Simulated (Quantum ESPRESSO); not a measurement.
## Core-hole calculation of the K K edge in K2Se (Fm-3m)

What does one-electron theory with a core hole give for the K K edge of K2Se (Fm-3m)?

Program: Quantum ESPRESSO 7.5. Level of theory: X-ray absorption near-edge structure, plane-wave PAW PBEsol, one-electron final states by a Lanczos continued fraction. Results are calculated unless marked as measured.

Most raw output is cut from this account.

## 1. The structure

The structure is cubic, space group Fm-3m (No. 225). The conventional cell has a = 7.676 Å, b = 7.676 Å, c = 7.676 Å, α = 90.00°, β = 90.00°, γ = 90.00°. Nearest to Se lie 8 K at 3.32 Å. Nearest to K lie 4 Se at 3.32 Å. Farther neighbours and most contacts between anions are not listed.

## 2. Ground state of the crystal

The ground state comes first: it tells whether the system has a gap, which decides how the excited electron is treated.

Input file scf.in:

```
&control
   calculation='scf', prefix='x', pseudo_dir='../pp', outdir='tmp', tprnfor=.true.
/
&system
   ibrav=0, nat=3, ntyp=3, nbnd=16
   ecutwfc=45, ecutrho=310
   occupations='smearing', smearing='mv', degauss=0.015
/
&electrons
   conv_thr=3.0e-08, electron_maxstep=120
   mixing_beta=0.5
/
ATOMIC_SPECIES
Se 1.0 Se.pbesol-n-kjpaw.UPF
K3 1.0 K.pbesol-spn-kjpaw.UPF
K 1.0 K.pbesol-spn-kjpaw.UPF
CELL_PARAMETERS angstrom
  0.00000000 3.83800000 3.83800000
  3.83800000 0.00000000 3.83800000
  3.83800000 3.83800000 0.00000000
ATOMIC_POSITIONS crystal
Se   0.00000000 0.00000000 0.00000000
K3   0.75000000 0.75000000 0.75000000
K    0.25000000 0.25000000 0.25000000
K_POINTS automatic
6 6 6 0 0 0
```

Input file Se.pbesol-n-kjpaw.ld1.in:

```
&input
   title='Se', zed=34., rel=1, iswitch=3, dft='PBESOL',
   config='[Ar] 4s2 4p4 3d10 4d-1'
/
&inputp
   file_pseudopw='Se.pbesol-n-kjpaw.UPF', author='',
   lpaw=.true.,
   pseudotype=3,
   lloc=2,
   which_augfun='PSQ',
   rmatch_augfun_nc=.true.,
   nlcc=.true.,
   new_core_ps=.true.,
   rcore=1.8,
   tm=.true.,
   lgipaw_reconstruction=.true., use_paw_as_gipaw=.true.
/
5
4S  1  0  2.00  0.00  1.50  1.90  0.0
4S  1  0  0.00  0.30  1.50  1.90  0.0
4P  2  1  4.00  0.00  1.50  1.90  0.0
4P  2  1  0.00  0.30  1.50  1.90  0.0
4D  3  2 -2.00  0.50  1.90  1.90  0.0
```

Input file K.pbesol-spn-kjpaw.ld1.in:

```
&input
   title='K', zed=19., rel=1, iswitch=3, dft='PBESOL',
   config='[Ar] 4s1 4p0 3d-1'
/
&inputp
   file_pseudopw='K.pbesol-spn-kjpaw.UPF', author='',
   lpaw=.true.,
   pseudotype=3,
   lloc=-1,
   rcloc=1.5,
   which_augfun='PSQ',
   rmatch_augfun_nc=.true.,
   nlcc=.true.,
   new_core_ps=.true.,
   rcore=1.0,
   tm=.true.,
   lgipaw_reconstruction=.true., use_paw_as_gipaw=.true.
/
6
3S  1  0  2.00  0.00  1.20  1.30  0.0
4S  2  0  1.00  0.00  1.20  1.30  0.0
3P  2  1  6.00  0.00  1.40  1.60  0.0
4P  3  1  0.00  0.00  1.40  1.60  0.0
3D  3  2  0.00  0.05  1.20  1.70  0.0
3D  3  2  0.00  1.00  1.20  1.70  0.0
```

The run is started by

```console
$ OMP_NUM_THREADS=1 mpirun --oversubscribe --bind-to none -np 4 pw.x -nk 4 -in scf.in > scf.out
```

Run time: 12 s. Hardware: 4 MPI ranks of Arm Neoverse V1, shared host; peak memory 0.15 GiB.

Absorbing atoms carry a label of their own (element plus a letter or digit), as the spectrum program needs them as separate species.

The mesh shows a gap of 2.06 eV, so the hole is first treated in a charged cell, without the excited electron.

## 3. Spectrum without a core hole, K atom 2

Without a hole the spectrum is the empty density of states of the right symmetry on the absorber, weighted by matrix elements. It needs only the small cell and serves as the baseline.

The absorber has 4 Se at 3.32 Å (tetrahedral, site symmetry -43m).

Input file xspectra.in:

```
&input_xspectra
   calculation='xanes_dipole', edge='K'
   prefix='x', outdir='tmp', xiabs=2, xe0=3.2832
   xonly_plot=.false., x_save_file='xanes.sav'
   xniter=3000, xcheck_conv=20, xerror=0.005
   xcoordcrys=.false., xepsilon(1)=1, xepsilon(2)=0, xepsilon(3)=0
/
&plot
   xnepoint=413, xemin=-10, xemax=45, terminator=.true., cut_occ_states=.true.
   xgamma=0.4
/
&pseudos
   filecore='../K.wfc'
/
&cut_occ
   cut_desmooth=0.1, cut_stepl=0.05, cut_stepu=0.05, cut_ierror=1e-5
/
5 5 5 0 0 0
```

The run is started by

```console
$ OMP_NUM_THREADS=1 mpirun --oversubscribe --bind-to none -np 4 xspectra.x -nk 4 -in xspectra.in > xspectra.out
```

Run time: 40 s. Hardware: 4 MPI ranks; peak memory 0.13 GiB.

The K K spectrum, K atom 2, no core hole (energy from the lowest empty level; intensity scaled to a mean of 1 over the first 20 eV; the points at xe0, where the cut of filled states can leave a spike, are interpolated):

```tsv
E (eV)	intensity
-2.0	0.03
-1.0	0.05
0.0	0.08
1.0	0.25
2.0	0.45
3.0	0.65
4.0	0.93
5.0	1.63
6.0	1.09
7.0	0.50
8.0	0.57
9.0	0.91
10.0	1.35
11.0	1.93
12.0	1.47
13.0	1.11
14.0	1.21
15.0	1.23
16.0	0.95
17.0	0.79
18.0	1.26
19.0	0.75
20.0	1.15
21.0	1.31
22.0	1.56
23.0	0.98
24.0	1.14
25.0	1.16
26.0	1.32
27.0	1.21
28.0	1.08
29.0	1.29
30.0	1.00
31.0	1.04
32.0	0.89
```

Main maxima below 30 eV (height): 1.7 eV (0.53), 5.0 eV (1.63), 11.4 eV (2.29), 12.5 eV (1.63), 14.3 eV (1.40), 22.2 eV (1.65) and 26.5 eV (1.48). A K edge sees empty p states on the absorber.

## 4. Another broadening

The final state's lifetime shortens with energy, so measured features broaden above the edge; the saved Lanczos coefficients are redrawn with a width that grows.

Input file xspectra_plot.in:

```
&input_xspectra
   calculation='xanes_dipole', edge='K'
   prefix='x', outdir='tmp', xiabs=2, xe0=3.2832
   xonly_plot=.true., x_save_file='xanes.sav'
   xniter=3000, xcheck_conv=20, xerror=0.005
   xcoordcrys=.false., xepsilon(1)=1, xepsilon(2)=0, xepsilon(3)=0
/
&plot
   xnepoint=413, xemin=-10, xemax=45, terminator=.true., cut_occ_states=.true.
   gamma_mode='variable', gamma_energy(1)=4, gamma_energy(2)=25, gamma_value(1)=0.37, gamma_value(2)=2.5
/
&pseudos
   filecore='../K.wfc'
/
&cut_occ
   cut_desmooth=0.1, cut_stepl=0.05, cut_stepu=0.05, cut_ierror=1e-5
/
5 5 5 0 0 0
```

The run is started by

```console
$ OMP_NUM_THREADS=1 xspectra.x -in xspectra_plot.in > xspectra_plot.out
```

The job ended after 1.9 s (1 MPI rank; peak memory 0.05 GiB).

With a Lorentzian half width 0.37 eV up to 4 eV, rising linearly to 2.5 eV at 25 eV (counted from xe0, 1.0 eV below the zero used here), the maxima are 1.7 eV (0.55), 5.0 eV (1.49), 11.3 eV (1.56) and 21.8 eV (1.18).

## 5. Cell without a hole, the energy reference

The photon energy needs a difference of total energies, so the cell and mesh of the coming hole run are first run without a hole.

Input file scf.in:

```
&control
   calculation='scf', prefix='x', pseudo_dir='../pp', outdir='tmp', tprnfor=.true.
/
&system
   ibrav=0, nat=3, ntyp=2, nbnd=16
   ecutwfc=45, ecutrho=310
   occupations='fixed'
/
&electrons
   conv_thr=3.0e-08, electron_maxstep=120
   mixing_beta=0.5
/
ATOMIC_SPECIES
Se 1.0 Se.pbesol-n-kjpaw.UPF
K 1.0 K.pbesol-spn-kjpaw.UPF
CELL_PARAMETERS angstrom
  0.00000000 3.83800000 3.83800000
  3.83800000 0.00000000 3.83800000
  3.83800000 3.83800000 0.00000000
ATOMIC_POSITIONS crystal
Se   0.00000000 0.00000000 0.00000000
K    0.75000000 0.75000000 0.75000000
K    0.25000000 0.25000000 0.25000000
K_POINTS automatic
4 4 4 0 0 0
```

The run is started by

```console
$ OMP_NUM_THREADS=1 mpirun --oversubscribe --bind-to none -np 4 pw.x -nk 4 -in scf.in > scf.out
```

Run time: 8.1 s. Hardware: 4 MPI ranks; peak memory 0.14 GiB.

Reference energy: -98810.368 eV with the cores included.

## 6. The atom with a core hole

The final state has one core electron fewer, so a PAW data set is made for an atom with that hole.

Input file K.pbesol-spn-kjpaw-1sch.ld1.in:

```
&input
   title='K', zed=19., rel=1, iswitch=3, dft='PBESOL',
   config='1s1 2s2 2p6 3s2 3p6 4s2 4p0 3d-1'
/
&inputp
   file_pseudopw='K.pbesol-spn-kjpaw-1sch.UPF', author='',
   lpaw=.true.,
   pseudotype=3,
   lloc=-1,
   rcloc=1.5,
   which_augfun='PSQ',
   rmatch_augfun_nc=.true.,
   nlcc=.true.,
   new_core_ps=.true.,
   rcore=1.0,
   tm=.true.,
   zval=10,
   lgipaw_reconstruction=.true., use_paw_as_gipaw=.true.
/
6
3S  1  0  2.00  0.00  1.20  1.30  0.0
4S  2  0  2.00  0.00  1.20  1.30  0.0
3P  2  1  6.00  0.00  1.40  1.60  0.0
4P  3  1  0.00  0.00  1.40  1.60  0.0
3D  3  2  0.00  0.05  1.20  1.70  0.0
3D  3  2  0.00  1.00  1.20  1.70  0.0
```

The run is started by

```console
$ ld1.x < K.pbesol-spn-kjpaw-1sch.ld1.in > K.pbesol-spn-kjpaw-1sch.ld1.out
```

The job ended after 0.78 s (1 MPI rank; peak memory 0.12 GiB).

Removing the core electron and adding it to the valence shell costs the free atom 3619.4 eV.

## 7. Cell with FCH, K atom 2

The holes are 5.4 Å apart. The excited electron is left out and a uniform background balances the charge.

Changes to scf.in since step 5:

```diff
@@ -4,5 +4,6 @@
 &system
-   ibrav=0, nat=3, ntyp=2, nbnd=16
+   ibrav=0, nat=3, ntyp=3, nbnd=16
    ecutwfc=45, ecutrho=310
    occupations='fixed'
+   tot_charge=1
 /
@@ -14,2 +15,3 @@
 Se 1.0 Se.pbesol-n-kjpaw.UPF
+K0 1.0 K.pbesol-spn-kjpaw-1sch.UPF
 K 1.0 K.pbesol-spn-kjpaw.UPF
@@ -21,3 +23,3 @@
 Se   0.00000000 0.00000000 0.00000000
-K    0.75000000 0.75000000 0.75000000
+K0   0.75000000 0.75000000 0.75000000
 K    0.25000000 0.25000000 0.25000000
```

The run is started by

```console
$ OMP_NUM_THREADS=1 mpirun --oversubscribe --bind-to none -np 4 pw.x -nk 4 -in scf.in > scf.out
```

Run time: 10 s. Hardware: 4 MPI ranks; peak memory 0.15 GiB.

Energy with the hole: -95196.566 eV, cores included.

## 8. Spectrum with FCH, K atom 2

The Lanczos recursion gives the spectrum without computing empty bands; each polarisation needs a run of its own on the full k mesh. xe0 is set between filled and empty states, and states below it are cut. The file of filecore holds the core orbital, taken from the hole-free data set.

Changes to xspectra.in since step 3:

```diff
@@ -2,3 +2,3 @@
    calculation='xanes_dipole', edge='K'
-   prefix='x', outdir='tmp', xiabs=2, xe0=3.2832
+   prefix='x', outdir='tmp', xiabs=2, xe0=3.3167
    xonly_plot=.false., x_save_file='xanes.sav'
```

The run is started by

```console
$ OMP_NUM_THREADS=1 mpirun --oversubscribe --bind-to none -np 4 xspectra.x -nk 4 -in xspectra.in > xspectra.out
```

Run time: 46 s. Hardware: 4 MPI ranks; peak memory 0.13 GiB; 3.1 min of CPU time.

The K K spectrum, K atom 2, full core hole (charged cell) (energy from the lowest empty level; intensity scaled to a mean of 1 over the first 20 eV; the points at xe0, where the cut of filled states can leave a spike, are interpolated):

```tsv
E (eV)	intensity
-2.0	0.04
-1.5	0.04
-1.0	0.05
-0.5	0.06
0.0	0.08
0.5	0.13
1.0	0.25
1.5	0.44
2.0	0.49
2.5	0.57
3.0	0.68
3.5	0.87
4.0	1.44
4.5	2.05
5.0	1.88
5.5	1.30
6.0	0.68
6.5	0.65
7.0	0.68
7.5	0.60
8.0	0.70
8.5	0.66
9.0	0.87
9.5	1.37
10.0	2.09
10.5	2.24
11.0	1.98
11.5	1.30
12.0	1.18
12.5	1.02
13.0	0.93
13.5	0.95
14.0	1.04
14.5	0.92
15.0	0.78
15.5	0.90
16.0	0.81
16.5	0.80
17.0	1.05
17.5	1.10
18.0	0.92
18.5	1.02
19.0	1.01
19.5	1.04
20.0	1.14
20.5	1.21
21.0	1.39
21.5	1.52
22.0	1.18
22.5	0.86
23.0	0.94
23.5	1.02
24.0	0.86
24.5	1.01
25.0	1.05
25.5	1.23
26.0	1.25
26.5	1.26
27.0	0.99
27.5	1.10
28.0	1.03
28.5	0.98
29.0	1.07
29.5	1.08
30.0	1.06
30.5	0.91
31.0	1.02
31.5	0.78
32.0	0.93
```

Main maxima below 30 eV (height): 4.6 eV (2.12), 10.4 eV (2.24), 17.3 eV (1.19), 21.6 eV (1.53), 26.4 eV (1.28) and 27.6 eV (1.12). 

The hole costs E(hole) − E(ground) = 3613.80 eV, and the lowest empty level of the hole cell lies at 4.33 eV, which puts the zero at 3618.13 eV. One term is added: -19.86 eV, since the hole is spin-paired here and a spin-polarised one costs that much less in the free atom (computed apart). The photon energy is then 3598.27 eV. The tabulated edge of the element is 3608.4 eV. The functional and the charged cell's background leave an error in such absolute values: in the free atom PBEsol prices this hole 5.3 eV below PBE (computed apart), and PBE is itself good to a few eV.

## 9. Another broadening

Changes to xspectra_plot.in since step 4:

```diff
@@ -2,3 +2,3 @@
    calculation='xanes_dipole', edge='K'
-   prefix='x', outdir='tmp', xiabs=2, xe0=3.2832
+   prefix='x', outdir='tmp', xiabs=2, xe0=3.3167
    xonly_plot=.true., x_save_file='xanes.sav'
```

The run is started by

```console
$ OMP_NUM_THREADS=1 xspectra.x -in xspectra_plot.in > xspectra_plot.out
```

It took 2 s on 1 MPI rank; peak memory 0.05 GiB.

With a Lorentzian half width 0.37 eV up to 4 eV, rising linearly to 2.5 eV at 25 eV (counted from xe0, 1.0 eV below the zero used here), the maxima are 4.6 eV (1.91), 10.4 eV (1.61) and 20.9 eV (1.10).

## 10. Cell with XCH, K atom 2

The holes are 5.4 Å apart. The excited electron is kept in the cell, where it fills the lowest empty states and screens the hole.

Changed against the first core-hole run: core hole to XCH.

Changes to scf.in since step 7:

```diff
@@ -4,6 +4,5 @@
 &system
-   ibrav=0, nat=3, ntyp=3, nbnd=16
+   ibrav=0, nat=3, ntyp=3, nbnd=17
    ecutwfc=45, ecutrho=310
-   occupations='fixed'
-   tot_charge=1
+   occupations='smearing', smearing='gaussian', degauss=0.003
 /
```

The run is started by

```console
$ OMP_NUM_THREADS=1 mpirun --oversubscribe --bind-to none -np 4 pw.x -nk 4 -in scf.in > scf.out
```

Run time: 10 s. Hardware: 4 MPI ranks; peak memory 0.15 GiB; 41 s of CPU time.

Energy with the hole: -95191.391 eV, cores included.

## 11. Excitation energy, K atom 2

With the excited electron kept in the cell the system stays neutral, and the energy difference is an excitation energy by itself. In a small cell that electron takes up a good share of the lowest empty band, or all of one, which shifts the value from the true onset.

The total-energy difference is 3618.98 eV. With the free-atom term of -19.86 eV for this edge, the photon energy is 3599.12 eV.

## 12. What the core hole does

Both curves are counted from their own zero, so only the shift of weight within the empty states shows.

```tsv
E (eV)	no hole	FCH
-2.0	0.03	0.04
-1.0	0.05	0.05
0.0	0.08	0.08
1.0	0.25	0.25
2.0	0.45	0.49
3.0	0.65	0.68
4.0	0.93	1.44
5.0	1.63	1.88
6.0	1.09	0.68
7.0	0.50	0.68
8.0	0.57	0.70
9.0	0.91	0.87
10.0	1.35	2.09
11.0	1.93	1.98
12.0	1.47	1.18
13.0	1.11	0.93
14.0	1.21	1.04
15.0	1.23	0.78
16.0	0.95	0.81
17.0	0.79	1.05
18.0	1.26	0.92
19.0	0.75	1.01
20.0	1.15	1.14
21.0	1.31	1.39
22.0	1.56	1.18
23.0	0.98	0.94
24.0	1.14	0.86
25.0	1.16	1.05
26.0	1.32	1.25
27.0	1.21	0.99
28.0	1.08	1.03
29.0	1.29	1.07
30.0	1.00	1.06
31.0	1.04	1.02
32.0	0.89	0.93
```

With each curve scaled to its own mean, the area from −2 to 6 eV with the hole is 5.4 against 4.8, and the centre of weight from −1 to 20 eV moves by -0.4 eV (first and strongest maxima below 20 eV: 1.7 eV (0.53), 5.0 eV (1.63), 11.4 eV (2.29) and 12.5 eV (1.63) without the hole, 4.6 eV (2.12), 10.4 eV (2.24) and 17.3 eV (1.19) with it); the shape changes all the same, by 26 % r.m.s.

## 13. Runs not followed above

These runs aren't followed: redraws of a spectrum that repeat one shown, runs with a planted fault or a state judged unsound, or a program's part that gave no sound spectrum.

| program | step | status | elapsed |
| --- | --- | --- | --- |
| Quantum ESPRESSO | spectrum with FCH, other settings | converged | 46 s |

## 14. Outcome

```yaml
absorber_and_edge: K K, atom 2 of the ground-state input (counted from 1)
surroundings: 4 Se at 3.32 Å (tetrahedral, site symmetry -43m)
highest_intensity_below_24_ev: 10.4 eV above the zero, height 2.24
photon_energy_of_the_zero_with_the_added_terms: 3598.3 eV (raw 3618.1 eV; PBEsol puts this hole about 5 eV below PBE, itself good to a few eV)
```

The K K edge of atom 2, with 4 Se at 3.32 Å (tetrahedral, site symmetry -43m), has its highest intensity of the first 24 eV at 10.4 eV above the zero, near 3609 eV in photon energy (PBEsol puts this hole about 5 eV below PBE, itself good to a few eV), 2.2 times the mean level of the first 20 eV (Lorentzian half width 0.4 eV). With each curve scaled to its own mean, the area from −2 to 6 eV with the hole is 5.4 against 4.8, and the centre of weight from −1 to 20 eV moves by -0.4 eV (first and strongest maxima below 20 eV: 1.7 eV (0.53), 5.0 eV (1.63), 11.4 eV (2.29) and 12.5 eV (1.63) without the hole, 4.6 eV (2.12), 10.4 eV (2.24) and 17.3 eV (1.19) with it); the shape changes all the same, by 26 % r.m.s. The neutral-cell energy lies +0.8 eV from the charged-cell zero, a gap made of the charged-cell error and of where the added electron settles. The holes are only 5.4 Å apart, so the shape is probably not converged with cell size; no larger cell was run here. Lifetime broadening is put in by hand, and intensities beyond about 20 eV depend on it and on the partial waves. The structure is a published determination, not relaxed.

[Logs are printed without paths, hosts, clocks, repeated set-up lines and the standing remarks that a program may print on its own settings, such as how far it seeks lower states.]

[Hosts, paths, dates, database ids (printed as entryN), source tags and the programs' standing remarks are cut or masked in the printed files.]

[Lists of maxima count a maximum above −3 eV only where it reaches 4 % of the highest in the window and stands out from its surroundings by 2 % of it (1.5 % where it reaches 55 %); shoulders and weaker maxima are passed over, and of the rest the first, up to two pre-edge ones and the few strongest are named.]
